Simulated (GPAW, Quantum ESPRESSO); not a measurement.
# O K-edge XANES of KClO3 (R3m), part 4 of 6

Aim: the O K edge of KClO3 (R3m) by two routes, a Lanczos recursion (XSpectra) and a sum over empty bands (GPAW), to see which features are robust.

Quantum ESPRESSO 7.5 and GPAW 26.7.0; core-hole supercells, plane-wave PAW LDA.

So far. Step 8 (Spectrum with FCH, O atom 3 (Quantum ESPRESSO)): The hole costs E(hole) − E(ground) = 531.02 eV, and the lowest empty level of the hole cell lies at 4.93 eV, which puts the zero at 535.95 eV. One term is added: -8.83 eV, since the hole is spin-paired here and a spin-polarised one costs that much less in the free atom (computed apart). The photon energy is then 527.12 eV.

## Step 12: The field without a hole (GPAW)

Level of this step: plane-wave PAW DFT, LDA, self-consistent field (GPAW).

The second program starts from its own ground state, on the same cell and functional.

scf.py

```python
import numpy as np
from ase import Atoms
from ase.parallel import parprint, paropen
from gpaw import GPAW, PW, FermiDirac, Mixer, MixerDif, setup_paths
from gpaw.test import gen
setup_paths.insert(0, '.')
gen('O', name='nch1s', xcname='LDA', corehole=(1, 0, 0), write_xml=True)
from gpaw.mpi import world
world.barrier()

atoms = Atoms('KClO3',
    cell=[[2.9120082, 1.68124872, 3.0349034],
     [-2.9120082, 1.68124872, 3.0349034],
     [0, -3.36249744, 3.0349034]],
    scaled_positions=[[0.981463, 0.981463, 0.981463],
     [0.489136, 0.489136, 0.489136],
     [0.412752, 0.412752, 0.828861],
     [0.412752, 0.828861, 0.412752],
     [0.828861, 0.412752, 0.412752]],
    pbc=True)
atoms.calc = calc = GPAW(legacy_gpaw=True, mode=PW(500), xc='LDA', setups={2: 'nch1s'},
    kpts={'size': (6, 6, 6), 'gamma': True}, occupations=FermiDirac(0.05),
    charge=0, mixer=Mixer(0.1, 5, 50), maxiter=150,
    convergence={'density': 0.0001}, txt='scf.txt')
energy = atoms.get_potential_energy() + calc.get_reference_energy()
ef = calc.get_fermi_level()
out = dict(energy=energy, fermi=ef, forces=atoms.get_forces().tolist())
parprint(f'all-electron energy {energy:.4f} eV, Fermi level {ef:.4f} eV')
ev = np.array([[calc.get_eigenvalues(k, s) for k in range(len(calc.get_ibz_k_points()))] for s in range(calc.get_number_of_spins())])
out['homo'], out['lumo'], out['counts'] = ev[ev < ef].max(), ev[ev > ef].min(), sorted(set((ev < ef).sum((0, 2)).tolist()))
out['filled'] = (ev[:, 0] < ef).sum(1).tolist()
import json
with paropen('out.json', 'w') as f:
    json.dump(out, f)
```

The run is started by

```bash
OMP_NUM_THREADS=1 mpirun -n 4 gpaw python scf.py
```

Numbers of over 12 decimals in the logs are rounded to 6 here.

The program printed:

```text
Input parameters:
  convergence: {density: 0.0001}
  kpts: {gamma: True,
         size: (6, 6, 6)}
  maxiter: 150
  mixer: {backend: pulay,
          beta: 0.1,
          method: separate,
          nmaxold: 5,
          weight: 50}
  mode: {ecut: 500.0,
         name: pw}
  occupations: {fixmagmom: False,
                name: fermi-dirac,
                width: 0.05}
  setups: {2: nch1s}

Initialize ...

[...]
--------------------------------
2s(2) :    -0.872866     1.079797
*s    :     0.127134
2p(4) :    -0.337925     0.876472
*p    :     0.662075
*d    :     0.000000
--------------------------------

Diagonalizing with gridspacing h=0.050

state   all-electron     PAW
-------------------------------
2s:      -0.872866    -0.873954
2p:      -0.337925    -0.341740
*d:                    0.050276
*f:                    0.077289
-------------------------------
all-electron energy -34967.3323 eV, Fermi level 2.9193 eV
[key lines of the parts left out:]
Converged after 14 iterations.
Dipole moment: (0.000000, -0.000000, 6.314377) |e|*Ang
Free energy:    -23.808502
Fermi level: 2.91929
```

The mesh shows a gap of 5.04 eV, so the hole is first treated in a charged cell, without the excited electron.

## Step 13: Spectrum without a core hole, O atom 3 (GPAW)

This cheap baseline ignores the attraction of the hole: it shows the absorber's empty states as they are in the ground state. The data set with a hole of occupation 0 only carries the core orbital.

xas.py

```python
import numpy as np
from ase import Atoms
from ase.parallel import parprint, paropen
from gpaw import GPAW, PW, FermiDirac, Mixer, MixerDif, setup_paths
from gpaw.test import gen
setup_paths.insert(0, '.')
gen('O', name='nch1s', xcname='LDA', corehole=(1, 0, 0), write_xml=True)
from gpaw.mpi import world
world.barrier()

atoms = Atoms('KClO3',
    cell=[[2.9120082, 1.68124872, 3.0349034],
     [-2.9120082, 1.68124872, 3.0349034],
     [0, -3.36249744, 3.0349034]],
    scaled_positions=[[0.981463, 0.981463, 0.981463],
     [0.489136, 0.489136, 0.489136],
     [0.412752, 0.412752, 0.828861],
     [0.412752, 0.828861, 0.412752],
     [0.828861, 0.412752, 0.412752]],
    pbc=True)
atoms.calc = calc = GPAW(legacy_gpaw=True, mode=PW(500), xc='LDA', setups={2: 'nch1s'},
    kpts={'size': (6, 6, 6), 'gamma': True}, occupations=FermiDirac(0.02),
    charge=0, mixer=Mixer(0.1, 5, 50), maxiter=150,
    convergence={'density': 0.0001}, txt='scf.txt')
energy = atoms.get_potential_energy() + calc.get_reference_energy()
ef = calc.get_fermi_level()
out = dict(energy=energy, fermi=ef, forces=atoms.get_forces().tolist())
parprint(f'all-electron energy {energy:.4f} eV, Fermi level {ef:.4f} eV')
ev = np.array([[calc.get_eigenvalues(k, s) for k in range(len(calc.get_ibz_k_points()))] for s in range(calc.get_number_of_spins())])
out['homo'], out['lumo'], out['counts'] = ev[ev < ef].max(), ev[ev > ef].min(), sorted(set((ev < ef).sum((0, 2)).tolist()))
out['filled'] = (ev[:, 0] < ef).sum(1).tolist()

from ase.units import Ha
from gpaw.xas import dipole_matrix_elements
nb = int(calc.get_number_of_electrons() / 2) + 56
top, nb = nb, nb + 8 + nb // 12
nscf = calc.fixed_density(kpts={'size': (5, 5, 5), 'gamma': True}, nbands=nb,
    convergence={'bands': top, 'eigenstates': 1e-5}, maxiter=60, txt='nscf.txt')
cell = atoms.cell.array
ops = [cell.T @ U.T @ np.linalg.inv(cell.T) for U in nscf.wfs.kd.symmetry.op_scc]
filled = [17]  # bands filled in the ground state, by spin
E = np.arange(-25, 34, 0.1)
fwhm = np.interp(E, [4, 25], [0.9, 3.5])
Y, X, zero, highest = 0, 0, 1e9, 1e9
for spin in range(nscf.get_number_of_spins()):
    wfs = nscf.wfs
    A = dipole_matrix_elements(wfs.setups[2])
    eps = np.zeros((wfs.kd.nibzkpts, nb))
    d = np.zeros((3, A.shape[1], wfs.kd.nibzkpts, nb), complex)
    for kpt in wfs.kpt_u:
        if kpt.s == spin and 2 in kpt.P_ani:
            eps[kpt.k] = kpt.eps_n * Ha
            d[:, :, kpt.k] = (kpt.weight * wfs.nspins / 2) ** 0.5 * np.inner(A, kpt.P_ani[2])
    world.sum(eps)
    world.sum(d)
    T = np.einsum('amkn,bmkn->abkn', d, d.conj()).real
    T = sum(np.einsum('ai,ijkn,bj->abkn', R, T, R) for R in ops) / len(ops)
    empty = np.ones_like(eps, bool) & (np.arange(nb) >= filled[spin])
    zero, highest = min(zero, eps[empty].min()), min(highest, eps[:, top - 1].min())
    lines = [(eps, T, empty)] if spin == 0 else lines + [(eps, T, empty)]
for eps, T, empty in lines:
    f = np.einsum('aakn->akn', T).reshape(3, -1)
    x = eps.ravel() - zero
    w = np.interp(x, E, fwhm) / 2.35482
    g = np.exp(-0.5 * ((E[:, None] - x) / w) ** 2) / (w * (2 * np.pi) ** 0.5)
    Y = Y + (f * empty.ravel()) @ g.T
    X = X + (f * ~empty.ravel()) @ g.T
out.update(E=E.round(2).tolist(), xas=Y.tolist(), xes=X.tolist(), zero=zero, valid=highest - zero, nk=len(eps), nb=nb)
for i in range(0, len(E), 10):
    parprint(f'{E[i]:7.2f}', *(f'{v:10.3e}' for v in Y[:, i]))
import json
with paropen('out.json', 'w') as f:
    json.dump(out, f)
```

The run is started by

```bash
OMP_NUM_THREADS=1 mpirun -n 4 gpaw python xas.py
```

The program printed:

```text
Input parameters:
  convergence: {density: 0.0001}
  kpts: {gamma: True,
         size: (6, 6, 6)}
  maxiter: 150
  mixer: {backend: pulay,
          beta: 0.1,
          method: separate,
          nmaxold: 5,
          weight: 50}
  mode: {ecut: 500.0,
         name: pw}
  occupations: {fixmagmom: False,
                name: fermi-dirac,
                width: 0.02}
  setups: {2: nch1s}

Initialize ...

[...]
*p    :     0.662075
*d    :     0.000000
--------------------------------

Diagonalizing with gridspacing h=0.050

state   all-electron     PAW
-------------------------------
2s:      -0.872866    -0.873954
2p:      -0.337925    -0.341740
*d:                    0.050276
*f:                    0.077289
-------------------------------
all-electron energy -34967.3323 eV, Fermi level 2.9193 eV
[...]
32.00  4.897e-05  4.854e-05  5.002e-05
  33.00  4.666e-05  4.518e-05  4.901e-05
[key lines of the parts left out:]
Converged after 14 iterations.
Dipole moment: (0.000000, -0.000000, 6.314377) |e|*Ang
Free energy:    -23.808502
Fermi level: 2.91929
```

The O K spectrum, O atom 3, no core hole (energy from the lowest empty level; intensity scaled to a mean of 1 over the first 20 eV; polarised curves are means over the symmetry-equivalent atoms):

| E (eV) | isotropic | ε ⊥ c | ε ∥ c |
| --- | --- | --- | --- |
| -2.00 | 0.00 | 0.00 | 0.00 |
| -1.25 | 0.00 | 0.00 | 0.00 |
| -0.50 | 0.23 | 0.20 | 0.28 |
| 0.25 | 2.25 | 2.05 | 2.67 |
| 1.00 | 2.95 | 2.96 | 2.93 |
| 1.75 | 3.06 | 3.85 | 1.48 |
| 2.50 | 1.07 | 1.20 | 0.82 |
| 3.25 | 0.67 | 0.73 | 0.54 |
| 4.00 | 0.91 | 1.11 | 0.50 |
| 4.75 | 1.35 | 1.69 | 0.66 |
| 5.50 | 0.87 | 1.08 | 0.44 |
| 6.25 | 0.60 | 0.70 | 0.40 |
| 7.00 | 0.77 | 0.77 | 0.77 |
| 7.75 | 0.72 | 0.66 | 0.83 |
| 8.50 | 0.72 | 0.71 | 0.75 |
| 9.25 | 1.03 | 1.05 | 1.01 |
| 10.00 | 1.09 | 1.03 | 1.21 |
| 10.75 | 0.94 | 0.77 | 1.26 |
| 11.50 | 0.77 | 0.62 | 1.06 |
| 12.25 | 0.60 | 0.56 | 0.69 |
| 13.00 | 0.54 | 0.57 | 0.47 |
| 13.75 | 0.54 | 0.61 | 0.41 |
| 14.50 | 0.57 | 0.64 | 0.42 |
| 15.25 | 0.60 | 0.65 | 0.49 |
| 16.00 | 0.64 | 0.65 | 0.61 |
| 16.75 | 0.69 | 0.65 | 0.76 |
| 17.50 | 0.75 | 0.69 | 0.85 |
| 18.25 | 0.79 | 0.76 | 0.85 |
| 19.00 | 0.82 | 0.81 | 0.82 |
| 19.75 | 0.83 | 0.85 | 0.80 |
| 20.50 | 0.84 | 0.85 | 0.81 |
| 21.25 | 0.82 | 0.83 | 0.80 |
| 22.00 | 0.77 | 0.77 | 0.75 |
| 22.75 | 0.69 | 0.71 | 0.67 |
| 23.50 | 0.63 | 0.64 | 0.59 |
| 24.25 | 0.58 | 0.61 | 0.53 |
| 25.00 | 0.55 | 0.59 | 0.48 |
| 25.75 | 0.55 | 0.59 | 0.47 |
| 26.50 | 0.55 | 0.59 | 0.48 |
| 27.25 | 0.56 | 0.59 | 0.50 |
| 28.00 | 0.57 | 0.59 | 0.52 |
| 28.75 | 0.56 | 0.58 | 0.52 |
| 29.50 | 0.55 | 0.57 | 0.51 |
| 30.25 | 0.53 | 0.54 | 0.50 |
| 31.00 | 0.51 | 0.51 | 0.49 |

Main maxima below 24 eV (height): 1.6 eV (3.16), 4.9 eV (1.38), 7.2 eV (0.78), 9.7 eV (1.11) and 20.4 eV (0.84). 

The same matrix elements for filled bands give the O K emission of O atom 3 (ground-state approximation; energy from the lowest empty level, largest value 1):

| E (eV) | emission |
| --- | --- |
| -24.00 | 0.07 |
| -23.25 | 0.01 |
| -22.50 | 0.00 |
| -21.75 | 0.00 |
| -21.00 | 0.00 |
| -20.25 | 0.00 |
| -19.50 | 0.00 |
| -18.75 | 0.00 |
| -18.00 | 0.00 |
| -17.25 | 0.00 |
| -16.50 | 0.02 |
| -15.75 | 0.04 |
| -15.00 | 0.01 |
| -14.25 | 0.00 |
| -13.50 | 0.00 |
| -12.75 | 0.05 |
| -12.00 | 0.43 |
| -11.25 | 0.38 |
| -10.50 | 0.02 |
| -9.75 | 0.00 |
| -9.00 | 0.02 |
| -8.25 | 0.57 |
| -7.50 | 0.63 |
| -6.75 | 0.92 |
| -6.00 | 0.88 |
| -5.25 | 0.65 |
| -4.50 | 0.03 |
| -3.75 | 0.00 |
| -3.00 | 0.00 |
| -2.25 | 0.00 |
| -1.50 | 0.00 |
| -0.75 | 0.00 |
| 0.00 | 0.00 |
| 0.75 | 0.00 |
| 1.50 | 0.00 |
| 2.25 | 0.00 |
| 3.00 | 0.00 |

Emission maxima: -24.0 eV (0.07), -11.6 eV (0.56), -7.8 eV (0.85), -6.6 eV (1.00) and -5.6 eV (0.97).

## Step 14: Reference energy of the supercell (GPAW)

Total energies of two programs can't be mixed, so the cell and mesh of GPAW's hole run get a reference energy of their own.

Changes to scf.py since step 12:

```diff
@@ -10,14 +10,19 @@
 
-atoms = Atoms('KClO3',
-    cell=[[2.9120082, 1.68124872, 3.0349034],
-     [-2.9120082, 1.68124872, 3.0349034],
-     [0, -3.36249744, 3.0349034]],
-    scaled_positions=[[0.981463, 0.981463, 0.981463],
-     [0.489136, 0.489136, 0.489136],
-     [0.412752, 0.412752, 0.828861],
-     [0.412752, 0.828861, 0.412752],
-     [0.828861, 0.412752, 0.412752]],
+atoms = Atoms('K2Cl2O6',
+    cell=[[-5.8240164, 0, 0],
+     [2.9120082, -5.04374615, 0],
+     [2.9120082, -1.68124872, 6.0698068]],
+    scaled_positions=[[0.4907315, 0.5092685, 0.4721945],
+     [0.9907315, 0.0092685, 0.9721945],
+     [0.244568, 0.755432, 0.733704],
+     [0.744568, 0.255432, 0.233704],
+     [0.4144305, 0.0016785, 0.8271825],
+     [0.9144305, 0.5016785, 0.3271825],
+     [0.4144305, 0.5855695, 0.8271825],
+     [0.9144305, 0.0855695, 0.3271825],
+     [0.9983215, 0.5855695, 0.8271825],
+     [0.4983215, 0.0855695, 0.3271825]],
     pbc=True)
-atoms.calc = calc = GPAW(legacy_gpaw=True, mode=PW(500), xc='LDA', setups={2: 'nch1s'},
-    kpts={'size': (6, 6, 6), 'gamma': True}, occupations=FermiDirac(0.05),
+atoms.calc = calc = GPAW(legacy_gpaw=True, mode=PW(500), xc='LDA', setups={4: 'nch1s'},
+    kpts={'size': (4, 4, 4), 'gamma': True}, occupations=FermiDirac(0.02),
     charge=0, mixer=Mixer(0.1, 5, 50), maxiter=150,
```

The run is started by

```bash
OMP_NUM_THREADS=1 mpirun -n 4 gpaw python scf.py
```

The program printed:

```text
Input parameters:
  convergence: {density: 0.0001}
  kpts: {gamma: True,
         size: (4, 4, 4)}
  maxiter: 150
  mixer: {backend: pulay,
          beta: 0.1,
          method: separate,
          nmaxold: 5,
          weight: 50}
  mode: {ecut: 500.0,
         name: pw}
  occupations: {fixmagmom: False,
                name: fermi-dirac,
                width: 0.02}
  setups: {4: nch1s}

Initialize ...

[...]
warnings.warn('Using symmetrized grid: ({},{},{}).\n'.format(*N_c))
<dir> UserWarning: Using symmetrized grid: (36,36,36).

  warnings.warn('Using symmetrized grid: ({},{},{}).\n'.format(*N_c))
<dir> UserWarning: Initial realspace grid (32,32,36) inconsistent with symmetries.
  warnings.warn(
<dir> UserWarning: Using symmetrized grid: (36,36,36).

  warnings.warn('Using symmetrized grid: ({},{},{}).\n'.format(*N_c))
all-electron energy -69934.6709 eV, Fermi level 2.9191 eV
[key lines of the parts left out:]
Converged after 14 iterations.
Dipole moment: (-13.539188, 7.816864, 6.048145) |e|*Ang
Free energy:    -47.623294
Fermi level: 2.91912
```

Reference energy: -69934.671 eV with the cores included.

[end of part 4 of 6]

[Banner, clock and machine lines of the logs are left out without a mark of their own.]

[Logs are printed without paths, hosts, clocks, repeated set-up lines and the standing remarks that a program may print on its own settings, such as how far it seeks lower states.]

[Hosts, paths, dates, database ids (printed as entryN), source tags and the programs' standing remarks are cut or masked in the printed files.]

[Lists of maxima count a maximum above −3 eV only where it reaches 4 % of the highest in the window and stands out from its surroundings by 2 % of it (1.5 % where it reaches 55 %); shoulders and weaker maxima are passed over, and of the rest the first, up to two pre-edge ones and the few strongest are named.]
